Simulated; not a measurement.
System: Fe2Pd3Au3, space group Pmmm.

```cif
data_structure
_symmetry_space_group_name_H-M 'P 1'
_symmetry_Int_Tables_number 1
_cell_length_a 3.9847
_cell_length_b 7.9771
_cell_length_c 8.7457
_cell_angle_alpha 62.867
_cell_angle_beta 90.000
_cell_angle_gamma 90.000
_cell_volume 247.40
loop_
_atom_site_label
_atom_site_type_symbol
_atom_site_fract_x
_atom_site_fract_y
_atom_site_fract_z
_atom_site_occupancy
Fe1 Fe 0.00000 0.62930 0.74139 1
Fe2 Fe 0.00000 0.12930 0.74139 1
Fe3 Fe 0.00000 0.87070 0.25861 1
Fe4 Fe 0.00000 0.37070 0.25861 1
Pd5 Pd 0.50000 0.75000 0.50000 1
Pd6 Pd 0.50000 0.25000 0.50000 1
Pd7 Pd 0.00000 0.25000 0.00000 1
Pd8 Pd 0.00000 0.75000 0.00000 1
Pd9 Pd 0.00000 0.00000 0.50000 1
Pd10 Pd 0.00000 0.50000 0.50000 1
Au11 Au 0.50000 0.87670 0.74660 1
Au12 Au 0.50000 0.37670 0.74660 1
Au13 Au 0.50000 0.12330 0.25340 1
Au14 Au 0.50000 0.62330 0.25340 1
Au15 Au 0.50000 0.00000 0.00000 1
Au16 Au 0.50000 0.50000 0.00000 1
```

Computed with an electronic-structure code: PBEsol; plane-wave spin-polarised DFT, collinear, default PAW files, self-consistent single point. Run with cutoff 420 eV, 9×5×5 k-mesh, Fermi-Dirac occupations, smearing width 0.15 eV, search for lower states off, initial order antiferro q=(0,1/2,1/2) +-+-, supercell matrix ([1, 0, 0], [0, 2, 0], [0, 1, 1]), start orbitals atoms, PAW set soft 2, starting moments on Fe, summing to 0 μB. Functional: PBEsol. The cell is a computed entry of a database, at its computed volume; whether it is the phase that this substance takes at low temperature was not checked, so the results belong to this structure alone. The program's own search for lower states was off in the run that this rests on.

Q: Give the site moment at this level of theory.

Opposed moments of equal size cancel, so the cell has no net moment. Symmetry leaves 6 kinds of site among the 16 atoms, and equivalent atoms carry values of equal size. Of the site moment by atom, the largest in size is 3.27 μB, on Fe1.

Site moment by atom:

| atom | site moment (μB) |
| --- | --- |
| Fe1 | 3.27 |
| Fe2 | -3.27 |
| Fe3 | 3.27 |
| Fe4 | -3.27 |
| Pd5 | 0.18 |
| Pd6 | -0.18 |
| Pd7 | 0.00 |
| Pd8 | 0.00 |
| Pd9 | 0.00 |
| Pd10 | 0.00 |
| Au11 | 0.00 |
| Au12 | 0.00 |
| Au13 | 0.00 |
| Au14 | 0.00 |
| Au15 | 0.00 |
| Au16 | 0.00 |

Run time: 61 s on 4 threads of Arm Neoverse V1, shared host (SCF, PBEsol, spin-polarised, Fe2Pd3Au3, 16 atoms, k-mesh 9×5×5, cutoff 420 eV).

[Logs and program files are shortened in this print: banners, set-up blocks, solver, clock and traceback lines can be left out without a mark of their own.]

[Logs are printed without paths, hosts, clocks, repeated set-up lines and the standing remarks that a program may print on its own settings, such as how far it seeks lower states.]

[Hosts, paths, dates, database ids (printed as entryN), source tags and the programs' standing remarks are cut or masked in the printed files.]

[Where a cell is said to come from a database of computed structures, the database is the Materials Project.]
